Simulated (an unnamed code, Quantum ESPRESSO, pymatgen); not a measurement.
**How much do settings and programs move the PBE cell of TiO2 (Rutile)?**

A determination of TiO2 (Rutile) (American Mineralogist 80 448 1995; from the Crystallography Open Database) has the symmetry P4_2/mnm by its coordinates and, in the standard setting, a = 4.5922 Å, c = 2.9574 Å, at 300 K. Of 7 other database entries left by a screen for date, conditions and known doubts (one for each paper, copies merged, outliers from papers on other subjects dropped), 7 agree within 0.3 % on the edges; their volumes differ by -0.1 to +0.1 %. The database also has entries of this formula in I4_1/amd, Pbca and Pbcn, which weren't examined. The calculations give a static lattice, without the thermal and zero-point expansion that the measured cell holds, so a cell somewhat smaller than measured can be the better one. Before PBE is judged against this, how far do numerical settings and the program move its result?

Calculated with the unnamed code; plane-wave DFT, scalar-relativistic, without spin-orbit coupling; levels PBE, program as each step says.

## 1. The structure

It takes space group P4_2/mnm (No. 136, tetragonal). The conventional cell has a = 4.592 Å, b = 4.592 Å, c = 2.957 Å, α = 90.00°, β = 90.00°, γ = 90.00°. Nearest to Ti lie 6 O at 1.95 to 1.98 Å. Nearest to O lie 3 Ti at 1.95 to 1.98 Å. Farther neighbours and most contacts between anions are not listed.

## 2. PBE, the base run

PBE is the base level; it sets the cell against which the other runs are read. The cutoff is 420 eV.

The input, input.yaml:

```yaml
crystal:
  lattice:
    - [4.5922, 0.0, 0.0]
    - [0.0, 4.5922, 0.0]
    - [0.0, 0.0, 2.9574]
  atoms:
    - { symbol: Ti, position: [0.0, 0.0, 0.0] }
    - { symbol: Ti, position: [0.5, 0.5, 0.5] }
    - { symbol: O, position: [0.30496, 0.30496, 0.0] }
    - { symbol: O, position: [0.19504, 0.80496, 0.5] }
    - { symbol: O, position: [0.69504, 0.69504, 0.0] }
    - { symbol: O, position: [0.80496, 0.19504, 0.5] }
kpoints:
  mp_grid: { grid: [6, 6, 9] }
scf:
  occupations: { method: fermi_dirac, width: 0.05 }
hamiltonian:
  xc: pbe
  pseudopotentials: { kind: paw, paw: { folder: soft_1 } }
relax:
  f_tol: 0.01
  max_steps: 60
  cell: { stress_tol: 0.02 }
output:
  forces: true
  stress: true
  write_density: true
  write_potential: true
  elf: true
  volumetric_format: npy
```

The run is started by

```sh
$ dft run input.yaml --threads 4 --pin off --max-ram 10240MiB --backend cpu --events-out ev --progress --plain --runs-dir out
```

Numbers of over 12 decimals in the logs are rounded to 6 here.

Output:

```text
Engine: dft, x86_64-unknown-linux-gnu
Pseudopotentials: kind: paw
Pseudopotential: Ti, paw, valence charge 12, recommended cutoff 420 eV (normal), soft_1/Ti.paw
Pseudopotential: O, paw, valence charge 6, recommended cutoff 420 eV (normal), soft_1/O.paw
Functional definition: PBE
  parameter kappa = 0.804
  parameter beta = 0.066725
  exchange = pbe_x(kappa = kappa, mu = beta*pi^2/3)
  correlation = pbe_c(beta = beta)
Crystal: 6 atoms, lattice volume = 62.367 Å³
Basis set: ecut = 420 eV, 1217 PW (Γ), exchange–correlation on 64×64×40 points (8 copies of the dense FFT grid, shifted against one another)
Bands: 30, of which v1, the nominal top of the filled ones, is band 24 counted from 1 (23 counted from 0)
Symmetry: 16 space group operations
Space group: P42/mnm (ITA 136), of the structure as read, at distance tolerance 4.0e-5 Å
k-points: 50 of 324
Non-local potential: Ti, projectors of the file, l = 0: 3, l = 1: 2, l = 2: 3, l = 3: 1
Non-local potential: O, projectors of the file, l = 0: 2, l = 1: 2, l = 2: 1
PAW form: soft (Blöchl's): semilocal exchange-correlation on the pseudo side does not see the compensation charge
PAW one-centre angular grid: Ti, 590 points (default); XC on 64 Gauss nodes
PAW one-centre angular grid: O, 110 points (default); XC on 64 Gauss nodes
Initial density: superposition of atomic densities (chi_scale 0.1, normalization cell, long waves kept (reshape's long-wave potential 0.00 eV rms))
Initial wavefunctions: pseudopotential atomic-orbital guess
Functional: x = pbe(κ = 0.804, μ = 0.219515), c = pbe(β = 0.066725)
SCF iter   1: F=—  HF=-7277.523484 eV  |F-HF|=—  |Δ(HF+E_count)|=         —  Δρ=6.57e-2  dr2=2.62e0  ethr=3.10e-3  ⟨swp⟩=5.1  Hψ=5059  notcnv=0
preconditioner: auto → Resta (q_TF=auto, 2.612 Å⁻¹)  ε∞=8.5  [insulator: Δε(μ)=2.159 eV  Ē_g=9.709 eV  σ=0.050 eV  W_gap=1.00  n_scr=18 (ndim 8)  ℏωp=26.6 eV  f_vac=0.000  D(μ)=0.00/eV (n_scr^D=0)  ε∞_Penn≈8.5]
SCF iter   2: F=—  HF=-7277.302703 eV  |F-HF|=—  |Δ(HF+E_count)|=   2.21e-1  Δρ=3.43e-2  dr2=6.93e-1  ethr=3.10e-3  ⟨swp⟩=2.9  Hψ=2837  notcnv=0  defer=61
SCF iter   3: F=—  HF=-7277.281753 eV  |F-HF|=—  |Δ(HF+E_count)|=   2.09e-2  Δρ=8.20e-3  dr2=4.75e-2  ethr=1.44e-3  ⟨swp⟩=2.7  Hψ=2448  notcnv=0  defer=61
SCF iter   4: F=—  HF=-7277.291474 eV  |F-HF|=—  |Δ(HF+E_count)|=   9.72e-3  Δρ=1.95e-3  dr2=2.93e-3  ethr=9.90e-5  ⟨swp⟩=2.0  Hψ=2483  notcnv=0  defer=60
SCF iter   5: F=—  HF=-7277.293469 eV  |F-HF|=—  |Δ(HF+E_count)|=   1.99e-3  Δρ=3.62e-4  dr2=8.64e-5  ethr=6.11e-6  ⟨swp⟩=2.0  Hψ=2024  notcnv=0  defer=60
SCF iter   6: F=—  HF=-7277.293596 eV  |F-HF|=—  |Δ(HF+E_count)|=   1.27e-4  Δρ=1.01e-4  dr2=6.63e-6  ethr=1.80e-7  ⟨swp⟩=2.1  Hψ=2283  notcnv=0  defer=60
SCF iter   7: F=—  HF=-7277.293603 eV  |F-HF|=—  |Δ(HF+E_count)|=   6.80e-6  Δρ=2.85e-5  dr2=5.04e-7  ethr=1.38e-8  ⟨swp⟩=2.0  Hψ=2088  notcnv=0  defer=60
SCF iter   8: F=-7277.293603 eV  HF=-7277.293603 eV  |F-HF|=1.19e-8  |Δ(HF+E_count)|=   4.85e-7  Δρ=5.76e-6  dr2=1.36e-8  ethr=2.08e-10  ⟨swp⟩=8.0  Hψ=8855  notcnv=0
SCF 1 converged in 8 iterations: F = -7277.293603 eV  dr2 = 1.36e-8
  greatest PAW one-centre occupation: 0.999 electrons in one spin orbital (limit 2), on the Ti atom at site 0 (counted from 0), in its partial waves of l = 0
relax step   1: F+E_penalty+E_count = -7277.29360307 eV  Δ(F+E_penalty+E_count) = +0.000e0 eV  max|allowed force component| = 7.110e-2 eV/Å  Δτ_max = 0.0000 Å  P = +5.394 GPa  Ω = 62.367 Å³  (8 SCF iters, dr2 threshold 1.00e-7 eV, accepted)
[... from here on, the SCF cycles and remarks between the steps are left out ...]
relax step   2: F+E_penalty+E_count = -7277.31371374 eV  Δ(F+E_penalty+E_count) = -2.011e-2 eV  max|allowed force component| = 3.073e-2 eV/Å  Δτ_max = 0.0033 Å  P = +1.469 GPa  Ω = 63.395 Å³  energy of the carried Pulay correction = -2.783e-3 eV  (6 SCF iters, dr2 threshold 6.00e-7 eV, accepted)
relax step   3: F+E_penalty+E_count = -7277.31480435 eV  Δ(F+E_penalty+E_count) = -1.091e-3 eV  max|allowed force component| = 1.650e-2 eV/Å  Δτ_max = 0.0028 Å  P = -0.046 GPa  Ω = 63.829 Å³  energy of the carried Pulay correction = -3.943e-3 eV  (5 SCF iters, dr2 threshold 6.00e-7 eV, accepted)
relax step   4: F+E_penalty+E_count = -7277.31487508 eV  Δ(F+E_penalty+E_count) = -7.072e-5 eV  max|allowed force component| = 1.427e-2 eV/Å  Δτ_max = 0.0003 Å  P = -0.064 GPa  Ω = 63.851 Å³  energy of the carried Pulay correction = -4.003e-3 eV  (4 SCF iters, dr2 threshold 3.64e-7 eV, accepted)
relax step   5: F+E_penalty+E_count = -7277.31492127 eV  Δ(F+E_penalty+E_count) = -4.620e-5 eV  max|allowed force component| = 1.115e-4 eV/Å  Δτ_max = 0.0011 Å  P = +0.000 GPa  Ω = 63.859 Å³  energy of the carried Pulay correction = -4.023e-3 eV  (5 SCF iters, dr2 threshold 1.03e-7 eV, accepted)
relax step   6: F+E_penalty+E_count = -7277.31973824 eV  Δ(F+E_penalty+E_count) = -4.817e-3 eV  max|allowed force component| = 8.701e-5 eV/Å  Δτ_max = 0.0000 Å  P = +0.137 GPa  Ω = 63.859 Å³  stress off target by 1.65e-1 GPa  SCF on the basis re-selected at this cell (its energy is not comparable with the rows above)  (7 SCF iters)
relax step   7: F+E_penalty+E_count = -7277.31963971 eV  Δ(F+E_penalty+E_count) = +9.853e-5 eV  max|allowed force component| = 8.307e-7 eV/Å  Δτ_max = 0.0002 Å  P = +0.004 GPa  Ω = 63.904 Å³  energy of the carried Pulay correction = -1.239e-4 eV  (4 SCF iters, dr2 threshold 6.80e-8 eV, accepted)
relax step   8: F+E_penalty+E_count = -7277.31976071 eV  Δ(F+E_penalty+E_count) = -1.210e-4 eV  max|allowed force component| = 2.500e-6 eV/Å  Δτ_max = 0.0000 Å  P = +0.005 GPa  Ω = 63.904 Å³  stress off target by 7.55e-3 GPa  SCF on the basis re-selected at this cell (its energy is not comparable with the rows above)  (7 SCF iters)
basis re-selected at this cell: Δ(F+E_penalty+E_count) = -1.210e-4 eV, ΔP = +0.002 GPa vs the last step (what re-selecting the basis moved, of the pressure what is left beyond the Pulay correction that the steps carried, after the strain that the cell walked since its last selection, with what the two solves' SCF thresholds leave and, on support functions, any second-order correction that the steps lacked; it is no m [...]
SCF converged after 7 iterations
Free energy (F): -7277.319761 eV
Harris-Foulkes:  -7277.319761 eV  (|F-HF|=1.82e-12)
Internal energy: -7277.319761 eV  (E = F + TS)
E sigma→0 (E₀):  -7277.319761 eV
Fermi energy:    9.591124 eV
--- Per-component energies (eV) ---
  E_band       = -410.525213
  E_kinetic    = 1229.526577
  E_local      = -3238.569610  (includes V_loc(G=0)·N_el)
  E_nonlocal   = 322.467906
  E_hartree    = 1222.852724
  E_xc         = -519.999297
  E_vxc        = -658.052107  (∫ρ·V_xc dr)
  E_paw        = -2729.333277  (= ΣΔE_a)
  E_vpaw       = -511.606401  (= ΣTr[D̂ρ^β])
  E_aug_tail   = 0.002983  (compensation charges beyond the density's cutoff)
  E_ewald      = -3564.267766
  E_smearing   = -0.000000  (= −TS)
  E_closure    = 0.000000  (closes the sum)
  Σ components = -7277.319761   (vs F -7277.319761, Δ=0.00e0)
--- Forces (eV/Å), atoms counted from 1 ---
  atom   1  Ti    -0.00000000     0.00000000     0.00000000
  atom   2  Ti    -0.00000000     0.00000000     0.00000000
  atom   3  O      0.00000250     0.00000250    -0.00000000
  atom   4  O     -0.00000250     0.00000250    -0.00000000
  atom   5  O     -0.00000250    -0.00000250     0.00000000
  atom   6  O      0.00000250    -0.00000250     0.00000000
  max |Σ_I F_I| component: 4.15e-18 eV/Å
--- Stress (GPa, compression-positive) ---
        0.007552       0.000000       0.000000
        0.000000       0.007552       0.000000
        0.000000       0.000000       0.000241
  P = ⅓ Tr σ = 0.0051 GPa (0.051 kbar)
--- Band table (eV; the first three rows and the last of 50) ---
  k-point 0: bands = [... 20 lower, 8.0295, 8.2636, 8.2636, 8.6821, 10.5457, 10.8298, 11.0981, 11.1742, ... 2 higher]
  k-point 1: bands = [... 20 lower, 7.5240, 8.0221, 8.0221, 8.6349, 10.8425, 10.9464, 11.0114, 11.3261, ... 2 higher]
  k-point 2: bands = [... 20 lower, 6.8599, 7.4242, 7.4242, 8.3920, 10.8911, 11.1571, 11.3654, 11.6786, ... 2 higher]
  k-point 49: bands = [... 20 lower, 7.4425, 7.4425, 7.9868, 7.9868, 11.2872, 11.2872, 11.8355, 11.8355, ... 2 higher]
--- Relaxed structure (6 steps of the walk, 6 accepted, 2 SCFs on fresh bases) ---
  F+E_penalty+E_count = -7277.31976071 eV   max|allowed force component| = 2.500e-6 eV/Å   (the final SCF, on the basis selected at the relaxed cell)
  cell:  # Å, volume = 63.9041 Å³
    - [4.643526, 0.0, 0.0]
    - [0.0, 4.643526, 0.0]
    - [0.0, 0.0, 2.963690]
  atoms:
    - { symbol: Ti, position: [0, 0, 0.0] }
    - { symbol: Ti, position: [0.5, 0.5, 0.500000] }
    - { symbol: O, position: [0.305120, 0.305120, 0.0] }
    - { symbol: O, position: [0.194880, 0.805120, 0.500000] }
    - { symbol: O, position: [0.694880, 0.694880, 0.0] }
    - { symbol: O, position: [0.805120, 0.194880, 0.500000] }
```

Elapsed: 5.7 s, on 4 threads of Intel Xeon 6975P-C (Granite Rapids), shared host; peak memory 0.48 GiB; 21 s of CPU time.

The steps of the relaxation:

```csv
step,energy less that of the first step (eV),largest force component (eV/Å),pressure (GPa),volume (Å³)
1,0.0000,0.0711,5.39,62.37
2,-0.0201,0.0307,1.47,63.40
3,-0.0212,0.0165,-0.05,63.83
4,-0.0213,0.0143,-0.06,63.85
5,-0.0213,0.0001,0.00,63.86
6*,-0.0261,0.0001,0.14,63.86
7,-0.0260,0.0000,0.00,63.90
8*,-0.0262,0.0000,0.01,63.90
```

Relaxation steps marked * repeat the geometry before them on a plane-wave basis chosen anew for their cell, so energy and pressure can jump there.

Forces are held to the 16 operations that the run works with; a distortion that breaks them can't arise in this run.

```csv
"conventional cell, symmetrised",before,after,change
a (Å),4.592,4.644,+1.1 %
b (Å),4.592,4.644,+1.1 %
c (Å),2.957,2.964,+0.2 %
volume (Å³/atom),10.39,10.65,+2.5 %
```

Final coordinates:

```xyz
6
Lattice="4.6435 0.0000 0.0000 0.0000 4.6435 0.0000 0.0000 0.0000 2.9637" Properties=species:S:1:pos:R:3 pbc="T T T"
Ti    0.0000    0.0000    0.0000
Ti    2.3218    2.3218    1.4818
O     1.4168    1.4168    0.0000
O     0.9049    3.7386    1.4818
O     3.2267    3.2267    0.0000
O     3.7386    0.9049    1.4818
```

Conventional cell: a = 4.6435 Å (+1.12 %), c = 2.9637 Å (+0.21 %); volume 10.651 Å³ an atom.

PBE: volume error +2.5 %.

## 3. PBE, k-mesh 3×3×4

This run takes the base input with another k-mesh, to see whether the cell has converged in Brillouin-zone sampling.

input.yaml: that of step 2 with these lines changed.

```diff
@@ -13,3 +13,3 @@
 kpoints:
-  mp_grid: { grid: [6, 6, 9] }
+  mp_grid: { grid: [3, 3, 4] }
 scf:
@@ -26,5 +26 @@
   stress: true
-  write_density: true
-  write_potential: true
-  elf: true
-  volumetric_format: npy
```

Output:

```text
[...]
Crystal: 6 atoms, lattice volume = 62.367 Å³
Basis set: ecut = 420 eV, 1217 PW (Γ), exchange–correlation on 64×64×40 points (8 copies of the dense FFT grid, shifted against one another)
Bands: 30, of which v1, the nominal top of the filled ones, is band 24 counted from 1 (23 counted from 0)
Symmetry: 16 space group operations
[...]
k-points: 9 of 36
[...]
cell:  # Å, volume = 63.8916 Å³
    - [4.640248, 0, 0.0]
    - [0, 4.640248, 0.0]
    - [0.0, 0.0, 2.967301]
  atoms:
    - { symbol: Ti, position: [0, 0, 0.0] }
    - { symbol: Ti, position: [0.5, 0.5, 0.5] }
    - { symbol: O, position: [0.305081, 0.305081, 0.0] }
    - { symbol: O, position: [0.194919, 0.805081, 0.5] }
    - { symbol: O, position: [0.694919, 0.694919, 0.0] }
    - { symbol: O, position: [0.805081, 0.194919, 0.5] }
[key lines of the parts left out:]
SCF converged after 7 iterations
Free energy (F): -7277.305539 eV
Fermi energy:    9.599611 eV
P = ⅓ Tr σ = 0.0052 GPa (0.052 kbar)
```

Elapsed: 1.9 s, on 4 threads; peak memory 0.4 GiB.

Conventional cell: a = 4.6402 Å (+1.05 %), c = 2.9673 Å (+0.33 %); volume 10.649 Å³ an atom.

PBE, k-mesh 3×3×4: volume error +2.4 %, against +2.5 % for PBE; the edges move by 0.12 % at most.

## 4. PBE, cutoff 600 eV

This run takes the base input with another plane-wave cutoff. Stress converges more slowly with the basis than energy does, so cells feel a low cutoff first.

input.yaml: that of step 3 with these lines changed.

```diff
@@ -13,3 +13,3 @@
 kpoints:
-  mp_grid: { grid: [3, 3, 4] }
+  mp_grid: { grid: [6, 6, 9] }
 scf:
@@ -26 +26,3 @@
   stress: true
+basis:
+  ecutwfc: 600
```

Output:

```text
[...]
Crystal: 6 atoms, lattice volume = 62.367 Å³
Basis set: ecut = 600 eV, 2063 PW (Γ), exchange–correlation on 80×80×48 points (8 copies of the dense FFT grid, shifted against one another)
Bands: 30, of which v1, the nominal top of the filled ones, is band 24 counted from 1 (23 counted from 0)
Symmetry: 16 space group operations
[...]
k-points: 50 of 324
[...]
cell:  # Å, volume = 63.9039 Å³
    - [4.643561, 0, 0.0]
    - [0, 4.643561, 0.0]
    - [0.0, 0.0, 2.963637]
  atoms:
    - { symbol: Ti, position: [0, 0, 0.0] }
    - { symbol: Ti, position: [0.500000, 0.500000, 0.5] }
    - { symbol: O, position: [0.305123, 0.305123, 0.0] }
    - { symbol: O, position: [0.194877, 0.805123, 0.5] }
    - { symbol: O, position: [0.694877, 0.694877, 0.0] }
    - { symbol: O, position: [0.805123, 0.194877, 0.5] }
[key lines of the parts left out:]
SCF converged after 5 iterations
Free energy (F): -7277.338152 eV
Fermi energy:    9.590678 eV
P = ⅓ Tr σ = 0.0022 GPa (0.022 kbar)
```

Run time: 7.5 s. Hardware: 4 threads; peak memory 0.55 GiB.

Conventional cell: a = 4.6436 Å (+1.12 %), c = 2.9636 Å (+0.21 %); volume 10.651 Å³ an atom.

PBE, cutoff 600 eV: volume error +2.5 %, against +2.5 % for PBE; the edges move by 0.00 % at most.

## 5. PBE, k-mesh 8×8×12

This run takes the base input with another k-mesh, to see whether the cell has converged in Brillouin-zone sampling.

input.yaml: that of step 4 with these lines changed.

```diff
@@ -13,3 +13,3 @@
 kpoints:
-  mp_grid: { grid: [6, 6, 9] }
+  mp_grid: { grid: [8, 8, 12] }
 scf:
@@ -26,3 +26 @@
   stress: true
-basis:
-  ecutwfc: 600
```

Output:

```text
[...]
Crystal: 6 atoms, lattice volume = 62.367 Å³
Basis set: ecut = 420 eV, 1217 PW (Γ), exchange–correlation on 64×64×40 points (8 copies of the dense FFT grid, shifted against one another)
Bands: 30, of which v1, the nominal top of the filled ones, is band 24 counted from 1 (23 counted from 0)
Symmetry: 16 space group operations
[...]
k-points: 105 of 768
[...]
cell:  # Å, volume = 63.9043 Å³
    - [4.643540, 0, 0.0]
    - [0, 4.643540, 0.0]
    - [0.0, 0.0, 2.963682]
  atoms:
    - { symbol: Ti, position: [0, 0, 0.0] }
    - { symbol: Ti, position: [0.5, 0.5, 0.5] }
    - { symbol: O, position: [0.305121, 0.305121, 0.0] }
    - { symbol: O, position: [0.194879, 0.805121, 0.5] }
    - { symbol: O, position: [0.694879, 0.694879, 0.0] }
    - { symbol: O, position: [0.805121, 0.194879, 0.5] }
[key lines of the parts left out:]
SCF converged after 7 iterations
Free energy (F): -7277.319714 eV
Fermi energy:    9.594008 eV
P = ⅓ Tr σ = 0.0049 GPa (0.049 kbar)
```

Run time: 13 s. Hardware: 4 threads; peak memory 0.53 GiB; 47 s of CPU time.

Conventional cell: a = 4.6435 Å (+1.12 %), c = 2.9637 Å (+0.21 %); volume 10.651 Å³ an atom.

PBE, k-mesh 8×8×12: volume error +2.5 %, against +2.5 % for PBE; the edges move by 0.00 % at most.

## 6. PBE, norm-conserving

Norm-conserving potentials replace PAW as a check on the core treatment; they need a much higher cutoff.

input.yaml: that of step 5 with these lines changed.

```diff
@@ -13,3 +13,3 @@
 kpoints:
-  mp_grid: { grid: [8, 8, 12] }
+  mp_grid: { grid: [6, 6, 9] }
 scf:
@@ -18,3 +18,3 @@
   xc: pbe
-  pseudopotentials: { kind: paw, paw: { folder: soft_1 } }
+  pseudopotentials: { kind: nc }
 relax:
```

Output:

```text
[...]
Crystal: 6 atoms, lattice volume = 62.367 Å³
Basis set: ecut = 1240 eV, 6225 PW (Γ), exchange–correlation on 108×108×72 points (8 copies of the dense FFT grid, shifted against one another)
Bands: 30, of which v1, the nominal top of the filled ones, is band 24 counted from 1 (23 counted from 0)
Symmetry: 16 space group operations
[...]
k-points: 50 of 324
[...]
cell:  # Å, volume = 63.8668 Å³
    - [4.642171, 0, 0.0]
    - [0, 4.642171, 0.0]
    - [0.0, 0.0, 2.963694]
  atoms:
    - { symbol: Ti, position: [0, 0, 0.0] }
    - { symbol: Ti, position: [0.5, 0.5, 0.5] }
    - { symbol: O, position: [0.305133, 0.305133, 0.0] }
    - { symbol: O, position: [0.194867, 0.805133, 0.5] }
    - { symbol: O, position: [0.694867, 0.694867, 0.0] }
    - { symbol: O, position: [0.805133, 0.194867, 0.5] }
[key lines of the parts left out:]
SCF converged after 8 iterations
Free energy (F): -5101.884476 eV
Fermi energy:    9.654559 eV
P = ⅓ Tr σ = 0.0010 GPa (0.010 kbar)
```

It took 32 s on 4 threads; peak memory 0.76 GiB; 2.1 min of CPU time.

Conventional cell: a = 4.6422 Å (+1.09 %), c = 2.9637 Å (+0.21 %); volume 10.644 Å³ an atom.

PBE, norm-conserving: volume error +2.4 %, against +2.5 % for PBE; the edges move by 0.03 % at most.

(Continued in part 2 of 2.)

[Logs are printed without paths, hosts, clocks, repeated set-up lines and the standing remarks that a program may print on its own settings, such as how far it seeks lower states.]

[Hosts, paths, dates, database ids (printed as entryN), source tags and the programs' standing remarks are cut or masked in the printed files.]

[Quantum ESPRESSO's closing line is left out.]

[This study's Quantum ESPRESSO runs used version 7.5.]
